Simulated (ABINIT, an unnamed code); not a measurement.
# Converging GW for Cu2O (Cuprite) in ABINIT, part 2 of 2

What does each rung of G0W0 on Cu2O (Cuprite) buy?

ABINIT 10.8.3; LDA and many-body steps on it, plane waves. Known limits of the many-body steps: not at the basis limit; d shell near the gap, gap tends to lie low; coarse k mesh.

So far. Step 3 (Screening, 4×4×4 mesh, 70 bands, screening to 59.9 eV): Local fields lower ε∞ by 4 %. Step 4 (70 bands, 59.9 eV): The gap on the mesh goes from 0.51 eV to 1.39 eV, a correction of +0.88 eV.

The database entry behind the starting cell differs from later determinations by our own check (0.1 to 0.3 % short, probably kX units), so it need not match the best structure at ambient conditions.

## 6. 128 bands, 114.3 eV

This step: G0W0 on LDA, plane waves, norm-conserving pseudopotentials.

Input file run.abi:

```
acell 3*1.0 Angstrom
rprim 
  4.260000000000 0.000000000000 0.000000000000
  0.000000000000 4.260000000000 0.000000000000
  0.000000000000 0.000000000000 4.260000000000
ntypat 2
znucl 29 8
natom 6
typat 1 1 1 1 2 2
xred 
  0.250000000000 0.250000000000 0.250000000000
  0.250000000000 0.750000000000 0.750000000000
  0.750000000000 0.750000000000 0.250000000000
  0.750000000000 0.250000000000 0.750000000000
  0.000000000000 0.000000000000 0.000000000000
  0.500000000000 0.500000000000 0.500000000000
pp_dirpath "pseudos"
pseudos "Cu.upf, O.upf"
ecut 38
ngkpt 4 4 4
nshiftk 1
shiftk 0 0 0
kptopt 1
chksymbreak 0
istwfk *1
occopt 1
irdwfk 1
optdriver 4
nband 128
gwcalctyp 0
ecutsigx 38
symsigma 1
nkptgw 1
kptgw 
  0.0000000000 0.0000000000 0.0000000000
bdgw 
  42 47
ecuteps 4.2
irdscr 1
ppmodel 1
indata_prefix "in"
outdata_prefix "out"
tmpdata_prefix "tmp"
```

Command:

```
$ OMP_NUM_THREADS=1 mpirun -n 4 abinit run.abi > log
```

Numbers of over 12 decimals in the logs are rounded to 6 here.

Output:

```text
.Version 10.8.3 of ABINIT. v10.8.2 released Aug 2026.

 Symmetries : space group Pn -3 m (#224); Bravais cP (primitive cubic)
[... echo of the input left out ...]
== DATASET  1 ==================================================================
-   mpi_nproc: 4, omp_nthreads: 1 (-1 if OMP is not activated)

--- !DatasetInfo
iteration_state: {dtset: 1, }
dimensions: {natom: 6, nkpt: 10, mband: 128, nsppol: 1, nspinor: 1, nspden: 1, mpw: 5904, }
cutoff_energies: {ecut:  38.0, pawecutdg:  -1.0, }
electrons: {nelect:   8.80000000E+01, charge:   0.00000000E+00, occopt:   1.00000000E+00, tsmear:   1.00000000E-02, }

 SIGMA: Calculation of the GW corrections

 Based on a program developped by R.W. Godby, V. Olevano, G. Onida, and L. Reining.
 Incorporated in ABINIT by V. Olevano, G.-M. Rignanese, and M. Torrent.
.Using double precision arithmetic ; gwpc =  8

[... cell and pseudopotentials left out ...]
--------------------------------------------------------------------------------

 ==== K-mesh for the wavefunctions ====
 Number of points in the irreducible wedge :    10
[... list of points left out ...]
 Together with 48 symmetry operations and time-reversal symmetry
 yields    64 points in the full Brillouin Zone.

 ==== Q-mesh for screening function ====
 Number of points in the irreducible wedge :    10
[... list of points left out ...]
 Together with 48 symmetry operations and time-reversal symmetry
 yields    64 points in the full Brillouin Zone.

 vcoul_init : cutoff-mode = AUXILIARY_FUNCTION
 q-points for optical limit:   1
     1)      0.000010    0.000020    0.000030
 setmesh: FFT mesh size selected  =    48x   48x   48
          total number of points  =       110592

 Number of electrons calculated from density =   88.0000; Expected =   88.0000
[...]
number of k-points in BZ                           64
 number of q-points in BZ                           64
 number of frequencies for dSigma/dE                 9
 frequency step for dSigma/dE [eV]                0.25
 number of omega for Sigma on real axis              0
 max omega for Sigma on real axis  [eV]           0.00
 zcut for avoiding poles [eV]                     0.10

 EPSILON^-1 parameters (SCR file):
 dimension of the eps^-1 matrix on file            203
 dimension of the eps^-1 matrix used               203
 number of plane-waves for wavefunctions          5743
 number of bands                                   128
 number of q-points in IBZ                          10
 number of frequencies                               2
 number of real frequencies                          1
 number of imag frequencies                          1

 matrix elements of self-energy operator (all in [eV])

 Perturbative Calculation

--- !SelfEnergy_ee
iteration_state: {dtset: 1, }
kpoint     : [   0.000,    0.000,    0.000, ]
spin       : 1
KS_gap     :    0.508
QP_gap     :    1.342
Delta_QP_KS:    0.834
data: !SigmaeeData |
     Band     E0 <VxcDFT>   SigX SigC(E0)      Z dSigC/dE  Sig(E)    E-E0       E
       42   5.725 -29.288 -35.274   6.129   0.747  -0.339 -29.182   0.107   5.831
       43   5.725 -29.288 -35.274   6.129   0.747  -0.339 -29.182   0.107   5.831
       44   5.725 -29.288 -35.274   6.129   0.747  -0.339 -29.182   0.107   5.831
       45   6.232 -27.936 -25.506  -1.186   0.756  -0.323 -26.995   0.941   7.173
       46   6.919 -10.402  -6.506  -3.366   0.820  -0.219  -9.967   0.435   7.353
       47   6.919 -10.402  -6.506  -3.366   0.820  -0.219  -9.967   0.435   7.353

== END DATASET(S) ==============================================================
================================================================================

 -outvars: echo values of variables after computation  --------
           etotal      0.0000000000E+00
            nband         128
             nkpt          10
          spgroup         224
 [... the other variables as echoed above ...]

 Calculation completed.
```

This step gave:

```
G0W0 gap on the points computed              : 1.342 eV
starting gap on the mesh                     : 0.5080 eV
k of the valence top                         : 0, 0, 0
k of the conduction bottom                   : 0, 0, 0
Z at the valence top                         : 0.747
Z at the conduction bottom                   : 0.756
least direct G0W0 gap on the computed points : 1.342 eV
```

Against G0W0 in ABINIT (4×4×4 mesh, 70 bands, screening to 59.9 eV, Godby-Needs plasmon pole), the gap moves by −0.048 eV.

## 7. Screening, 4×4×4 mesh, 252 bands, screening to 174.2 eV

This step: RPA screening on LDA, plane waves, norm-conserving pseudopotentials.

run.abi, as its differences from that of step 6:

```diff
@@ -27,15 +27,8 @@
 irdwfk 1
-optdriver 4
-nband 128
-gwcalctyp 0
-ecutsigx 38
-symsigma 1
-nkptgw 1
-kptgw 
-  0.0000000000 0.0000000000 0.0000000000
-bdgw 
-  42 47
-ecuteps 4.2
-irdscr 1
-ppmodel 1
+optdriver 3
+nband 252
+ecuteps 6.4
+inclvkb 2
+awtr 1
+symchi 1
 indata_prefix "in"
```

Output:

```text
.Version 10.8.3 of ABINIT. v10.8.2 released Aug 2026.

 Symmetries : space group Pn -3 m (#224); Bravais cP (primitive cubic)
[... echo of the input left out ...]
== DATASET  1 ==================================================================
-   mpi_nproc: 4, omp_nthreads: 1 (-1 if OMP is not activated)

--- !DatasetInfo
iteration_state: {dtset: 1, }
dimensions: {natom: 6, nkpt: 10, mband: 252, nsppol: 1, nspinor: 1, nspden: 1, mpw: 5904, }
cutoff_energies: {ecut:  38.0, pawecutdg:  -1.0, }
[...]
--------------------------------------------------------------------------------
[... chi0 elements left out ...]
 For q-point:  0.000010 0.000020 0.000030
  dielectric constant =  11.3937
  dielectric constant without local fields =  12.1007

  Average fulfillment of the sum rule on Im[epsilon] for q-point    1 :     48.50  [%]
[... wings left out ...]
  q-point number  2        q = ( 0.250000, 0.000000, 0.000000) [r.l.u.]
--------------------------------------------------------------------------------
[... chi0 elements left out ...]
  Average fulfillment of the sum rule on Im[epsilon] for q-point    2 :     56.08  [%]

 [... 8 further q-points ...]
```

Numbers from this step:

```yaml
eps_infinity_with_local_fields_on_this_mesh_along_the_program_s_q_direction: 11.39
the_same_without_local_fields: 12.10
plasma_frequency: 39.62 eV
plane_waves_in_the_screening_matrix: 437
```

## 8. 252 bands, 174.2 eV

This step: G0W0 on LDA, plane waves, norm-conserving pseudopotentials.

run.abi, as its differences from that of step 7:

```diff
@@ -27,8 +27,15 @@
 irdwfk 1
-optdriver 3
+optdriver 4
 nband 252
+gwcalctyp 0
+ecutsigx 38
+symsigma 1
+nkptgw 1
+kptgw 
+  0.0000000000 0.0000000000 0.0000000000
+bdgw 
+  42 47
 ecuteps 6.4
-inclvkb 2
-awtr 1
-symchi 1
+irdscr 1
+ppmodel 1
 indata_prefix "in"
```

Output:

```text
.Version 10.8.3 of ABINIT. v10.8.2 released Aug 2026.

 Symmetries : space group Pn -3 m (#224); Bravais cP (primitive cubic)
[... echo of the input left out ...]
== DATASET  1 ==================================================================
-   mpi_nproc: 4, omp_nthreads: 1 (-1 if OMP is not activated)

--- !DatasetInfo
iteration_state: {dtset: 1, }
dimensions: {natom: 6, nkpt: 10, mband: 252, nsppol: 1, nspinor: 1, nspden: 1, mpw: 5904, }
cutoff_energies: {ecut:  38.0, pawecutdg:  -1.0, }
[...]
45   6.232 -27.936 -25.506  -1.228   0.760  -0.316 -27.022   0.914   7.147
       46   6.919 -10.402  -6.506  -3.633   0.825  -0.213 -10.185   0.217   7.136
       47   6.919 -10.402  -6.506  -3.633   0.825  -0.213 -10.185   0.217   7.136

== END DATASET(S) ==============================================================
================================================================================

 -outvars: echo values of variables after computation  --------
           etotal      0.0000000000E+00
            nband         252
             nkpt          10
          spgroup         224
 [... the other variables as echoed above ...]

 Calculation completed.
```

This step gave:

```yaml
g0w0_gap_on_the_points_computed: 1.378 eV
starting_gap_on_the_mesh: 0.5080 eV
k_of_the_valence_top: 0, 0, 0
k_of_the_conduction_bottom: 0, 0, 0
least_direct_g0w0_gap_on_the_computed_points: 1.378 eV
```

Against G0W0 in ABINIT (4×4×4 mesh, 128 bands, screening to 114.3 eV, Godby-Needs plasmon pole), the gap moves by +0.036 eV.

## 9. Side by side

| run | mesh | bands | screening cutoff (eV) | DFT gap (eV) | gap on the mesh (eV) | direct (eV) | ε∞ used |
| --- | --- | --- | --- | --- | --- | --- | --- |
| 70 bands, 59.9 eV | 4×4×4 | 70 | 59.9 | 0.508 | 1.390 | 1.390 | 11.35 |
| 128 bands, 114.3 eV | 4×4×4 | 128 | 114.3 | 0.508 | 1.342 | 1.342 | 11.43 |
| 252 bands, 174.2 eV | 4×4×4 | 252 | 174.2 | 0.508 | 1.378 | 1.378 | 11.39 |

## 10. Summary of results

```
70 bands, 59.9 eV   : 1.390 eV
128 bands, 114.3 eV : 1.342 eV
252 bands, 174.2 eV : 1.378 eV
known limits        : not at the basis limit; d shell near the gap, gap tends to lie low; coarse k mesh
```

**Reading.** From the first rung to the last the gap moves by −0.01 eV. The gap turns back along the series, so no limit is drawn from it. In the G0W0 runs levels were corrected at 1 k point alone, so a gap called «on the mesh» is the least over those, and an edge elsewhere would be missed. The 4×4×4 mesh is coarse for this cell, which bears on the long-range parts of exchange and screening. A d shell, filled or nearly so, lies near the gap. One-shot GW converges very slowly in bands there, not always from below, and on a semilocal start the gap tends to come out low; starts rich in exact exchange can overshoot instead.

[Paths, hosts, dates, memory and timing lines, banners, echoed tables and standing remarks are left out of the program output.]

[Logs are printed without paths, hosts, clocks, repeated set-up lines and the standing remarks that a program may print on its own settings, such as how far it seeks lower states.]

[Runs of the session that timed out or met a known fault of the program may be left out.]

[Hosts, paths, dates, database ids (printed as entryN), source tags and the programs' standing remarks are cut or masked in the printed files.]

[G0W0 gaps are taken among the corrected bands and points alone; a level outside them can change the order at an edge.]

[Where the unnamed code stands beside ABINIT at settings called matched, ABINIT's density can come from a denser mesh and the files from another edition; pairs whose starting gaps differed by over 0.03 eV were left out, so agreement reads better than it is.]
